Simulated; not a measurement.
# Collinear magnetic orders of CeNi2As2, part 2 of 2

Does CeNi2As2 prefer parallel or opposed moments?

Plane-wave spin-polarised DFT; first run at PBE with U = 6 eV on Ce f; each input names its own settings.

So far. Step 2 (Run 1 (ferro +++)): The run ends ferromagnetic, with moments up to 0.989 μB; some typed moments fell under 0.15 μB. Step 3 (Run 2 (antiferro q=(0,1/2,0) +−−++−)): The run ends antiferromagnetic, with moments up to 0.990 μB; some typed moments fell under 0.15 μB.

In doubt: couplings from runs with rigid moments are approximate, which bears on exchange couplings and what follows from them; a part-filled 4f shell, where there is one, can sit in one of many states (in some of the runs), so energies may not be the lowest and differences between runs may mislead; derivatives with an open 4f shell can jump between states (in some of the runs), which bears on exchange couplings and what follows from them.

**4. Start 3: antiferro q=(1/2,1/2,1/2) +−+−+−**

Level of this step: PBE with U = 6 eV on Ce f; plane-wave spin-polarised DFT, collinear, default PAW files, self-consistent single point.

To compare like with like, the orbital state of the lowest run so far is carried over.

This order needs a doubled cell of 10 atoms.

This run holds the same structure in another cell (a 5.790 → 11.580 Å, b 11.580 → 10.093 Å, c 5.790 → 4.014 Å, α 139.4 → 90.0°, β 139.4 → 69.7°, γ 58.7 → 29.4°).

Contents of input.yaml:

```yaml
crystal:
  lattice:
    - [-4.014292393, 4.014292393, 10.092788754]
    - [0.0, 0.0, 10.092788754]
    - [0.0, 4.014292393, 0.0]
  atoms:
    - { symbol: Ce, position: [0.0, 0.0, 0.0], spin: 1.0 }
    - { symbol: Ce, position: [0.5, 0.0, 0.0], spin: -1.0 }
    - { symbol: Ni, position: [0.5, 0.75, 0.5], spin: 1.0 }
    - { symbol: Ni, position: [0.0, 0.75, 0.5], spin: -1.0 }
    - { symbol: Ni, position: [0.0, 0.25, 0.5], spin: 1.0 }
    - { symbol: Ni, position: [0.5, 0.25, 0.5], spin: -1.0 }
    - { symbol: As, position: [0.0, 0.63343884, 0.0] }
    - { symbol: As, position: [0.5, 0.63343884, 0.0] }
    - { symbol: As, position: [0.0, 0.36656116, 0.0] }
    - { symbol: As, position: [0.5, 0.36656116, 0.0] }
magnetization:
  spin_polarized: true
kpoints:
  mp_grid: { grid: [7, 14, 14] }
hamiltonian:
  xc: pbe
  hubbard:
    occupation_matrices:
      a0_more:
        matrix:
          - [0.0063, 0.0, 0.0, 0.0001, 0.0, 0.0, 0.0]
          - [0.0, 0.6144, 0.0, 0.0, 0.0, 0.4793, 0.0]
          - [0.0, 0.0, 0.0074, 0.0, 0.0, 0.0, -0.0017]
          - [0.0001, 0.0, 0.0, 0.0096, 0.0, 0.0, 0.0]
          - [0.0, 0.0, 0.0, 0.0, 0.0093, 0.0, 0.0]
          - [0.0, 0.4793, 0.0, 0.0, 0.0, 0.3815, 0.0]
          - [0.0, 0.0, -0.0017, 0.0, 0.0, 0.0, 0.0054]
      a0_less:
        matrix:
          - [0.0059, 0.0, 0.0, 0.0, 0.0, 0.0, 0.0]
          - [0.0, 0.0058, 0.0, 0.0, 0.0, 0.0007, 0.0]
          - [0.0, 0.0, 0.0064, 0.0, 0.0, 0.0, -0.0014]
          - [0.0, 0.0, 0.0, 0.0084, 0.0, 0.0, 0.0]
          - [0.0, 0.0, 0.0, 0.0, 0.0087, 0.0, 0.0]
          - [0.0, 0.0007, 0.0, 0.0, 0.0, 0.0046, 0.0]
          - [0.0, 0.0, -0.0014, 0.0, 0.0, 0.0, 0.0049]
    sites:
      - { site: 0, l: f, u_eff: 6.0, starting_ns: [{ spin: up, occupation_matrix: a0_more }, { spin: down, occupation_matrix: a0_less }] }
      - { site: 1, l: f, u_eff: 6.0, starting_ns: [{ spin: up, occupation_matrix: a0_less }, { spin: down, occupation_matrix: a0_more }] }
scf:
  occupations: { method: fermi_dirac, width: 0.05 }
  lower_state_search: "off"
checkpoint:
  write: ground.run
  compress: false
  write_wavefunctions: false
  write_every: 100000
```

Run with:

```bash
dft run input.yaml --threads 4 --pin off --max-ram 8192MiB --backend cpu --events-out ev --progress --plain --runs-dir out
```

Numbers of over 12 decimals in the logs are rounded to 6 here.

Log:

```text
Warning: crystal.symmetry: narrowed to the stabiliser of the occupation matrices — unitary ops 8 → 4, anti-unitary 8 → 4; lowered by the specified shells (site 0, l: f), (site 1, l: f); largest admitted image defect 8.9e-16, smallest excluded 6.1e-1 — at a splitting's scale: the group the occupation matrices' own texture admits
[...]
SCF iter  14: F=—  HF=-55940.732206 eV  |F-HF|=—  |Δ(HF+E_count)|=   1.97e-4  Δρ=7.19e-5 (↑7.19e-5 ↓7.19e-5)  dr2=1.89e-5  dr2_m=1.15e-6  M=0.000 μB ∫|m|=2.205 μB  β_m=0.79  ethr=2.53e-9  ⟨swp⟩=2.9  Hψ=49913  notcnv=0  defer=2957
SCF iter  15: F=—  HF=-55940.732208 eV  |F-HF|=—  |Δ(HF+E_count)|=   2.00e-6  Δρ=2.33e-5 (↑2.33e-5 ↓2.33e-5)  dr2=2.50e-6  dr2_m=4.09e-8  M=0.000 μB ∫|m|=2.205 μB  β_m=0.76  ethr=2.53e-9  ⟨swp⟩=2.1  Hψ=33962  notcnv=0  defer=2957
SCF iter  16: F=—  HF=-55940.732208 eV  |F-HF|=—  |Δ(HF+E_count)|=   8.00e-8  Δρ=7.44e-6 (↑7.44e-6 ↓7.44e-6)  dr2=2.28e-7  dr2_m=1.10e-8  M=0.000 μB ∫|m|=2.205 μB  β_m=0.88  ethr=1.60e-9  ⟨swp⟩=2.0  Hψ=31994  notcnv=0  defer=2957
```

Elapsed: 7.7 min, on 4 threads of Arm Neoverse N1, shared host; peak memory 5.4 GiB.

Residual by cycle:

cycle, log10 residual and a bar from the least value:
```
        1        1.6 ##############################
        2        0.6 ##########################
        4       -0.2 ########################
        5       -1.4 ###################
        6       -1.4 ###################
        8       -2.4 ################
        9        0.0 ########################
       11       -2.1 ################
       12       -3.2 #############
       13       -5.4 #####
       15       -5.6 ####
       16       -6.6
```

The run was cut off at its time limit.

After 16 cycles the residual stands at 2.3e-7.

**5. Run 4 (antiferro q=(0,0,1/2) +−+−+−)**

To compare like with like, the orbital state of the lowest run so far is carried over.

The cell is doubled to 10 atoms to hold this order.

This run holds the same structure in another cell (b 11.580 → 5.790 Å, c 5.790 → 11.580 Å).

input.yaml, the sections that differ from step 4:

```yaml
crystal:
  lattice:
    - [-2.0071461965, 2.0071461965, 5.046394377]
    - [2.0071461965, -2.0071461965, 5.046394377]
    - [4.014292393, 4.014292393, -10.092788754]
  atoms:
    - { symbol: Ce, position: [0.0, 0.0, 0.0], spin: 1.0 }
    - { symbol: Ce, position: [0.0, 0.0, 0.5], spin: -1.0 }
    - { symbol: Ni, position: [0.25, 0.75, 0.25], spin: 1.0 }
    - { symbol: Ni, position: [0.25, 0.75, 0.75], spin: -1.0 }
    - { symbol: Ni, position: [0.75, 0.25, 0.25], spin: 1.0 }
    - { symbol: Ni, position: [0.75, 0.25, 0.75], spin: -1.0 }
    - { symbol: As, position: [0.63343884, 0.63343884, 0.0] }
    - { symbol: As, position: [0.63343884, 0.63343884, 0.5] }
    - { symbol: As, position: [0.36656116, 0.36656116, 0.0] }
    - { symbol: As, position: [0.36656116, 0.36656116, 0.5] }
kpoints:
  mp_grid: { grid: [14, 14, 7] }
# magnetization, hamiltonian, scf, checkpoint: as in step 4
```

Log:

```text
Warning: crystal.symmetry: narrowed to the stabiliser of the occupation matrices — unitary ops 4 → 2, anti-unitary 4 → 2; lowered by the specified shells (site 0, l: f), (site 1, l: f); largest admitted image defect 8.9e-16, smallest excluded 6.1e-1 — at a splitting's scale: the group the occupation matrices' own texture admits
[...]
SCF iter   8: F=—  HF=-55940.690399 eV  |F-HF|=—  |Δ(HF+E_count)|=   2.59e-2  Δρ=1.07e-2 (↑1.07e-2 ↓1.07e-2)  dr2=5.53e-4  dr2_m=1.69e-1  M=0.000 μB ∫|m|=2.483 μB  β_m=0.59  ethr=3.75e-6  ⟨swp⟩=2.5  Hψ=54439  notcnv=0  defer=4417
SCF iter   9: F=—  HF=-55940.757492 eV  |F-HF|=—  |Δ(HF+E_count)|=   6.71e-2  Δρ=7.69e-3 (↑7.69e-3 ↓7.69e-3)  dr2=2.41e-1  dr2_m=9.07e-3  M=0.000 μB ∫|m|=2.251 μB  β_m=0.65  ethr=3.54e-7  ⟨swp⟩=4.2  Hψ=102817  notcnv=0  defer=4422
SCF iter  10: F=—  HF=-55940.732498 eV  |F-HF|=—  |Δ(HF+E_count)|=   2.50e-2  Δρ=2.03e-3 (↑2.03e-3 ↓2.03e-3)  dr2=1.57e-2  dr2_m=1.43e-3  M=0.000 μB ∫|m|=2.185 μB  β_m=0.69  ethr=3.54e-7  ⟨swp⟩=3.9  Hψ=101956  notcnv=0  defer=4418
```

Wall time 7.7 min (4 threads); peak memory 6.8 GiB.

Residual by cycle:

cycle, log10 residual and a bar from the least value:
```
        1        1.5 ##############################
        2        0.5 ########################
        3        0.4 #######################
        4       -0.2 ###################
        5       -1.4 ############
        6       -2.2 ######
        7       -2.1 #######
        8       -3.3 
        9       -0.6 #################
       10       -1.8 #########
```

The run was cut off at its time limit.

After 10 cycles the residual stands at 0.016.

**6. Energies of the orders**

Lowest of the starts tried; no proof of the ground state; magnetic atoms are those with over 0.15 μB in the lowest state with moments; «order kept» is no where a typed moment turned over or fell under 0.15 μB. Ranking, by row:

```csv
typed order,final state,order kept,energy over the lowest (meV an atom),energy (meV a magnetic atom),largest moment (μB),net moment (μB a cell),atoms
ferro +++,ferromagnetic,no,0,0,0.989,1.007,5
"antiferro q=(0,1/2,0) +--++-",antiferromagnetic,no,0.001,0.006,0.99,0,10
```

**7. Results**

```
lowest state found                : ferromagnetic (typed ferro +++)
largest site moment in that state : 0.989 μB
net moment a cell in that state   : 1.01 μB
```

What this shows: Of the runs that finished, the ferromagnetic state from the start «ferro +++» lies lowest, with moments up to 0.989 μB. A coupling run on the lowest state with moments reads a negative rotation (-0.12 meV a cell at q = (0.29, -0.36, -0.29) of its cell, a point of a coarse mesh), so another order, collinear or not, may lie lower; for orders in the ranking the self-consistent energies outweigh this reading. Not in the ranking, since the run did not finish: «antiferro q=(1/2,1/2,1/2) +−+−+−» and «antiferro q=(0,0,1/2) +−+−+−».

To bear in mind: Only free energies at a smearing of 0.05 eV are compared; with states at the Fermi level the differences shift at zero width. Only the starts of this study were tried; further patterns, canted and longer-period orders are not in the ranking. The cell is a computed entry of a database, at its computed volume; whether it is the phase that this substance takes at low temperature was not checked, so the results belong to this structure alone. Compounds of Ce, Sm and Yb can be of mixed valence; a U then imposes a local moment that the real crystal need not have. Open f shells have many stationary orbital fillings and no spin–orbit coupling acts here, so the state need not be the lowest and spin-only moments miss the orbital part.

[Logs and program files are shortened in this print: banners, set-up blocks, solver, clock and traceback lines can be left out without a mark of their own.]

[Logs are printed without paths, hosts, clocks, repeated set-up lines and the standing remarks that a program may print on its own settings, such as how far it seeks lower states.]

[Hosts, paths, dates, database ids (printed as entryN), source tags and the programs' standing remarks are cut or masked in the printed files.]

[Where a cell is said to come from a database of computed structures, the database is the Materials Project.]
